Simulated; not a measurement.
# Magnetic state of GdB2Rh3 from several starts, part 2 of 2

Aim: find out whether GdB2Rh3 carries moments, and which collinear order costs least.

Plane-wave spin-polarised DFT; first run at PBEsol with U = 6 eV on Gd f; each input names its own settings.

So far, largest site moment (μB): step 2 (order 1, typed as ferro +) 7.13.

**3. Run 2 (antiferro q=(0,1/2,1/2) +−)**

Level of this step: PBEsol with U = 6 eV on Gd f; plane-wave spin-polarised DFT, collinear, default PAW files, self-consistent single point.

Wavevectors q are in fractions of the reciprocal vectors of the first cell as typed.

Now an order with opposed moments, at the same cutoff and smearing.

This order needs a doubled cell of 12 atoms.

input.yaml reads:

```yaml
crystal:
  lattice:
    - [5.403, 0.0, 0.0]
    - [-5.403, 9.3582705132, 0.0]
    - [-2.7015, 4.6791352566, 3.112]
  atoms:
    - { symbol: Gd, position: [0.0, 0.0, 0.0], spin: 7.0 }
    - { symbol: Gd, position: [0.0, 0.5, 0.0], spin: -7.0 }
    - { symbol: B, position: [0.3333333333, 0.3333333334, 0.0] }
    - { symbol: B, position: [0.3333333333, 0.8333333333, 0.0] }
    - { symbol: B, position: [0.6666666667, 0.1666666666, 0.0] }
    - { symbol: B, position: [0.6666666667, 0.6666666666, 0.0] }
    - { symbol: Rh, position: [0.5, 0.75, 0.5] }
    - { symbol: Rh, position: [0.5, 0.25, 0.5] }
    - { symbol: Rh, position: [0.5, 0.0, 0.5] }
    - { symbol: Rh, position: [0.5, 0.5, 0.5] }
    - { symbol: Rh, position: [0.0, 0.0, 0.5] }
    - { symbol: Rh, position: [0.0, 0.5, 0.5] }
magnetization:
  spin_polarized: true
kpoints:
  mp_grid: { grid: [9, 9, 18] }
hamiltonian:
  xc: pbesol
  hubbard:
    sites: [{ species: Gd, l: f, u_eff: 6.0 }]
    projectors: ortho-atomic
scf:
  occupations: { method: fermi_dirac, width: 0.15 }
  lower_state_search: "off"
checkpoint:
  write: ground.run
  compress: false
  write_wavefunctions: false
  write_every: 100000
```

Run with:

```
dft run input.yaml --threads 8 --pin off --max-ram 15360MiB --backend cpu --events-out ev --progress --plain --runs-dir out
```

Numbers of over 12 decimals in the logs are rounded to 6 here.

The log of the run:

```text
[...]
Crystal: 12 atoms, lattice volume = 157.351 Å³
Basis set: ecut = 420 eV, 3109 PW (Γ)
Bands: 99, of which v1, the nominal top of the filled ones, is band 75 counted from 1 (74 counted from 0)
Symmetry: 8 space group operations
[...]
k-points: 250 of 1458
[...]
Starting moments: Σ|m| = 14 μB on 2 of 12 sites
Starting magnetic order: antiferromagnet; a translation exchanges its spin sublattices: spin-degenerate at every k-point
[...]
the translation (0, 0.5, 0) carries every atom to within crystal.symmetry.tolerance of an atom of its element with the starting moment reversed, but both spin channels are solved: the dense FFT box has an odd point count along it
SCF iter   1: F=—  HF=-57126.927052 eV  |F-HF|=—  |Δ(HF+E_count)|=         —  Δρ=1.96e-1 (↑1.96e-1 ↓1.96e-1)  dr2=3.72e2  dr2_m=9.77e0  M=0.000 μB ∫|m|=11.702 μB  β_m=0.30  ethr=3.10e-3  ⟨swp⟩=5.4  Hψ=169692  notcnv=0  defer=2
[...]
SCF iter  14: F=-57107.597243 eV  HF=-57107.597243 eV  |F-HF|=2.36e-9  |Δ(HF+E_count)|=   2.73e-8  Δρ=8.34e-7 (↑8.34e-7 ↓8.31e-7)  dr2=5.24e-9  dr2_m=2.09e-11  M=-0.000 μB ∫|m|=14.391 μB  ethr=6.67e-11  ⟨swp⟩=10.2  Hψ=150879  notcnv=0
SCF 1, on 99 bands, converged in 14 iterations: F = -57107.597243 eV; the run's SCF on all bands comes behind
[...]
SCF converged after 14 iterations
Magnetization: -0.0000 μB (75.0000 up, 75.0000 down)
Absolute magnetization: 14.3901 μB (∫|ρ↑−ρ↓|, with the PAW one-centre terms)
[...]
Per-site moments (μB) at R_I (Å): [(7.057848, 1.2837), (-7.057848, 1.2837), (0.00149597, 0.908796), (-0.00149593, 0.908796), (-0.00149593, 0.908796), (0.00149597, 0.908796), (-5.171154371067679e-8, 0.908796), (-5.171154357512085e-8, 0.908796), (-5.979369845196177e-8, 0.908796), (-5.979369917665954e-8, 0.908796), (-5.97936982440383e-8, 0.908796), (-5.979369938385931e-8, 0.908796)]
Free energy (F): -57107.597243 eV
[...]
Internal energy: -57107.236096 eV  (E = F + TS)
E sigma→0 (E₀):  -57107.416669 eV
Entropy (-TS):   -0.361147 eV (-30.096 meV/atom)
Fermi energy:    18.854263 eV
[...]
--- Band table (eV; the first three rows and the last of 500) ---
  k-point 0 ↑: bands = [... 71 lower, 18.1751, 18.1757, 18.2309, 18.5896, 18.7686, 18.9054, 19.4611, 19.5241, ... 20 higher]
  k-point 1 ↑: bands = [... 71 lower, 18.0074, 18.3594, 18.3731, 18.3984, 19.1739, 19.4616, 19.4621, 19.5873, ... 20 higher]
  k-point 2 ↑: bands = [... 71 lower, 17.8289, 18.7070, 18.7270, 18.8041, 19.4652, 19.5841, 19.7989, 19.9760, ... 20 higher]
  k-point 249 ↓: bands = [... 71 lower, 17.5883, 17.5888, 18.2864, 18.3030, 18.4235, 19.0047, 19.0809, 20.3096, ... 20 higher]
Bands: 100, of which v1, the nominal top of the filled ones, is band 75 counted from 1 (74 counted from 0)
[...]
SCF iter   3: F=-57107.597243 eV  HF=-57107.597243 eV  |F-HF|=4.95e-10  |Δ(HF+E_count)|=  1.46e-10  Δρ=4.45e-7 (↑4.45e-7 ↓4.45e-7)  dr2=1.49e-9  dr2_m=7.91e-12  M=-0.000 μB ∫|m|=14.391 μB  ethr=1.85e-12  ⟨swp⟩=1.4  Hψ=104187  notcnv=0
SCF 2 converged in 3 iterations: F = -57107.597243 eV  dr2 = 1.49e-9
SCF converged after 17 iterations (14 of them on 99 bands)
Magnetization: -0.0000 μB (75.0000 up, 75.0000 down)
Absolute magnetization: 14.3901 μB (∫|ρ↑−ρ↓|, with the PAW one-centre terms)
[...]
Per-site moments (μB) at R_I (Å): [(7.057848, 1.2837), (-7.057848, 1.2837), (0.001496, 0.908796), (-0.00149597, 0.908796), (-0.00149597, 0.908796), (0.001496, 0.908796), (-3.27288725507406e-8, 0.908796), (-3.272887245172674e-8, 0.908796), (-3.684615625097858e-8, 0.908796), (-3.68461565632617e-8, 0.908796), (-3.68461558533643e-8, 0.908796), (-3.6846157144868e-8, 0.908796)]
Free energy (F): -57107.597243 eV
[...]
Internal energy: -57107.236095 eV  (E = F + TS)
E sigma→0 (E₀):  -57107.416669 eV
Entropy (-TS):   -0.361147 eV (-30.096 meV/atom)
Fermi energy:    18.854268 eV
[...]
--- Band table (eV; the first three rows and the last of 500) ---
  k-point 0 ↑: bands = [... 71 lower, 18.1751, 18.1757, 18.2309, 18.5896, 18.7686, 18.9054, 19.4611, 19.5241, ... 21 higher]
  k-point 1 ↑: bands = [... 71 lower, 18.0074, 18.3594, 18.3731, 18.3984, 19.1739, 19.4616, 19.4621, 19.5873, ... 21 higher]
  k-point 2 ↑: bands = [... 71 lower, 17.8289, 18.7070, 18.7270, 18.8041, 19.4652, 19.5841, 19.7989, 19.9760, ... 21 higher]
  k-point 249 ↓: bands = [... 71 lower, 17.5883, 17.5888, 18.2865, 18.3030, 18.4235, 19.0047, 19.0809, 20.3096, ... 21 higher]
Occupation matrices written to <dir>
```

The job ended after 3.7 min (8 threads of Intel Xeon at 2.70GHz, shared host; peak memory 6.1 GiB; 25 min of CPU time).

Site moment by atom:

```
atom  site moment (μB)
 Gd1              7.06
 Gd2             -7.06
  B3              0.00
  B4              0.00
  B5              0.00
  B6              0.00
 Rh7              0.00
 Rh8              0.00
 Rh9              0.00
Rh10              0.00
Rh11              0.00
Rh12              0.00
```

The run ends antiferromagnetic, with moments up to 7.06 μB, 3.86 meV an atom above the first run in free energy.

**4. Run 3 (antiferro q=(0,1/2,0) +−)**

The density is converged from the given moments; the state reached depends on that start.

This order needs a doubled cell of 12 atoms.

This run holds the same structure in another cell (c 6.235 → 3.112 Å, α 29.9 → 90.0°, β 115.7 → 90.0°).

input.yaml, the sections that differ from step 3:

```yaml
crystal:
  lattice:
    - [5.403, 0.0, 0.0]
    - [-5.403, 9.3582705132, 0.0]
    - [0.0, 0.0, 3.112]
  atoms:
    - { symbol: Gd, position: [0.0, 0.0, 0.0], spin: 7.0 }
    - { symbol: Gd, position: [0.0, 0.5, 0.0], spin: -7.0 }
    - { symbol: B, position: [0.3333333333, 0.3333333334, 0.0] }
    - { symbol: B, position: [0.3333333333, 0.8333333333, 0.0] }
    - { symbol: B, position: [0.6666666667, 0.1666666666, 0.0] }
    - { symbol: B, position: [0.6666666667, 0.6666666666, 0.0] }
    - { symbol: Rh, position: [0.5, 0.0, 0.5] }
    - { symbol: Rh, position: [0.5, 0.5, 0.5] }
    - { symbol: Rh, position: [0.5, 0.25, 0.5] }
    - { symbol: Rh, position: [0.5, 0.75, 0.5] }
    - { symbol: Rh, position: [0.0, 0.25, 0.5] }
    - { symbol: Rh, position: [0.0, 0.75, 0.5] }
kpoints:
  mp_grid: { grid: [10, 5, 14] }
# magnetization, hamiltonian, scf, checkpoint: as in step 3
```

The log of the run:

```text
[...]
Crystal: 12 atoms, lattice volume = 157.351 Å³
Basis set: ecut = 420 eV, 3079 PW (Γ)
Bands: 99, of which v1, the nominal top of the filled ones, is band 75 counted from 1 (74 counted from 0)
Symmetry: 8 space group operations
[...]
k-points: 144 of 700
[...]
Starting moments: Σ|m| = 14 μB on 2 of 12 sites
[...]
k-point 1 ↑: bands = [... 71 lower, 17.7195, 17.8788, 18.4654, 18.4664, 18.9933, 19.4527, 19.8168, 20.1596, ... 21 higher]
  k-point 2 ↑: bands = [... 71 lower, 17.7556, 17.8406, 18.8982, 18.9004, 19.3813, 19.4576, 19.7388, 20.6078, ... 21 higher]
  k-point 143 ↓: bands = [... 71 lower, 18.2426, 18.2726, 18.3828, 18.3944, 18.4691, 18.5190, 18.8629, 18.9531, ... 21 higher]
Occupation matrices written to <dir>
[key lines of the parts left out:]
SCF converged after 16 iterations (13 of them on 99 bands)
Magnetization: -0.0000 μB (75.0000 up, 75.0000 down)
Free energy (F): -57107.633021 eV
Fermi energy:    18.825584 eV
```

Elapsed: 1.7 min, on 8 threads; peak memory 3.9 GiB.

Site moment by atom:

```
atom  site moment (μB)
 Gd1              7.12
 Gd2             -7.12
  B3              0.00
  B4              0.00
  B5              0.00
  B6              0.00
 Rh7             -0.02
 Rh8              0.02
 Rh9              0.00
Rh10              0.00
Rh11              0.00
Rh12              0.00
```

The run ends antiferromagnetic, with moments up to 7.12 μB, 0.880 meV an atom above the first run in free energy.

**5. Run 4 (antiferro q=(0,0,1/2) +−)**

This order needs a doubled cell of 12 atoms.

This run holds the same structure in another cell (b 10.806 → 5.403 Å, c 3.112 → 6.224 Å).

input.yaml, the sections that differ from step 4:

```yaml
crystal:
  lattice:
    - [5.403, 0.0, 0.0]
    - [-2.7015, 4.6791352566, 0.0]
    - [0.0, 0.0, 6.224]
  atoms:
    - { symbol: Gd, position: [0.0, 0.0, 0.0], spin: 7.0 }
    - { symbol: Gd, position: [0.0, 0.0, 0.5], spin: -7.0 }
    - { symbol: B, position: [0.3333333333, 0.6666666667, 0.0] }
    - { symbol: B, position: [0.3333333333, 0.6666666667, 0.5] }
    - { symbol: B, position: [0.6666666667, 0.3333333333, 0.0] }
    - { symbol: B, position: [0.6666666667, 0.3333333333, 0.5] }
    - { symbol: Rh, position: [0.5, 0.0, 0.25] }
    - { symbol: Rh, position: [0.5, 0.0, 0.75] }
    - { symbol: Rh, position: [0.5, 0.5, 0.25] }
    - { symbol: Rh, position: [0.5, 0.5, 0.75] }
    - { symbol: Rh, position: [0.0, 0.5, 0.25] }
    - { symbol: Rh, position: [0.0, 0.5, 0.75] }
kpoints:
  mp_grid: { grid: [10, 10, 7] }
# magnetization, hamiltonian, scf, checkpoint: as in step 4
```

The log of the run:

```text
[...]
Crystal: 12 atoms, lattice volume = 157.351 Å³
Basis set: ecut = 420 eV, 3051 PW (Γ)
Bands: 99, of which v1, the nominal top of the filled ones, is band 75 counted from 1 (74 counted from 0)
Symmetry: 24 space group operations
[...]
k-points: 56 of 700
[...]
Starting moments: Σ|m| = 14 μB on 2 of 12 sites
[...]
k-point 1 ↑: bands = [... 71 lower, 18.1732, 18.1732, 18.3774, 18.4746, 18.4746, 18.9330, 18.9330, 19.4637, ... 21 higher]
  k-point 2 ↑: bands = [... 71 lower, 18.4360, 18.4360, 18.5290, 18.9113, 18.9113, 19.4685, 19.4779, 19.4905, ... 21 higher]
  k-point 55 ↓: bands = [... 71 lower, 17.1510, 17.2514, 18.2667, 18.5375, 20.3914, 20.5637, 20.6802, 20.8998, ... 21 higher]
Occupation matrices written to <dir>
[key lines of the parts left out:]
SCF converged after 16 iterations (13 of them on 99 bands)
Magnetization: 0.0000 μB (75.0000 up, 75.0000 down)
Free energy (F): -57107.596317 eV
Fermi energy:    18.856879 eV
```

Run time: 45 s. Hardware: 8 threads; peak memory 2.1 GiB.

The run ends antiferromagnetic, with moments up to 7.06 μB, 3.94 meV an atom above the first run in free energy.

**6. The states side by side**

Lowest of the starts tried; no proof of the ground state. Ranking, by row:

```
               typed order        final state  order kept  energy over the lowest (meV an atom)  energy (meV a magnetic atom)  largest moment (μB)  net moment (μB a cell)  atoms
                   ferro +      ferromagnetic         yes                                     0                             0                7.135                   7.175      6
  antiferro q=(0,1/2,0) +-  antiferromagnetic         yes                                  0.88                         5.281                7.117                       0     12
antiferro q=(0,1/2,1/2) +-  antiferromagnetic         yes                                 3.862                         23.17                7.058                       0     12
  antiferro q=(0,0,1/2) +-  antiferromagnetic         yes                                 3.939                         23.63                7.056                       0     12
```

**7. Do the couplings give these energies?**

Couplings from a run on the lowest state (constrained moments), for some of the shells:

```
 pair  distance (Å)  mean J (meV)  range within the shell (meV)
Gd–Gd          3.11          4.28                             0
Gd–Gd          5.40         0.273                             0
Gd–Gd          6.22          1.03                             0
Gd–Gd          6.24         0.190                             0
Gd–Gd          8.24       -4.7e-4                             0
Gd–Gd          9.34         0.276                             0
Gd–Gd          9.36        0.0157                             0
Gd–Gd          9.86       0.00741                             0
```

With E = −Σ J e·e over ordered pairs, summed pair by pair out to 10.81 Å, the orders cost (meV a magnetic atom):

```
               typed order  self-consistent  from the couplings
                   ferro +              0.0                 0.0
  antiferro q=(0,1/2,0) +-              5.3                 5.5
antiferro q=(0,1/2,1/2) +-             23.2                22.1
  antiferro q=(0,0,1/2) +-             23.6                23.0
```

**8. Summary of results**

| Property | Result |
| --- | --- |
| lowest state found | ferromagnetic (typed ferro +) |
| largest site moment in that state | 7.13 μB |
| net moment a cell in that state | 7.18 μB |
| next state | antiferromagnetic, 5.28 meV a magnetic atom higher |

**Reading.** Of the runs that finished, the ferromagnetic state from the start «ferro +» lies lowest, with moments up to 7.13 μB, 5.3 meV a magnetic atom below the next, an antiferromagnetic state. The moments on Gd change by no more than 2 % between the orders, so they keep their size. The couplings rank the orders as the self-consistent runs do; the largest miss is 1.06 meV, on an order at 23.2 meV. These are free energies at a smearing of 0.15 eV.

What this leaves open: The k meshes of the cells are not all equivalent, which blurs small differences. Only free energies at a smearing of 0.15 eV are compared; with states at the Fermi level the differences shift at zero width. Only the starts of this study were tried, which is no proof of the ground state: further patterns and wavevectors are not in the ranking. The cell is a database entry; whether it is the phase that this substance takes at low temperature was not checked, so the results belong to this structure alone. The program's own search for lower states was off in the run that this rests on. The 4f shell is half filled, so it carries no orbital moment to first order.

[Logs and program files are shortened in this print: banners, set-up blocks, solver, clock and traceback lines can be left out without a mark of their own.]

[Logs are printed without paths, hosts, clocks, repeated set-up lines and the standing remarks that a program may print on its own settings, such as how far it seeks lower states.]

[Hosts, paths, dates, database ids (printed as entryN), source tags and the programs' standing remarks are cut or masked in the printed files.]

[Where a cell is said to come from a database of computed structures, the database is the Materials Project.]
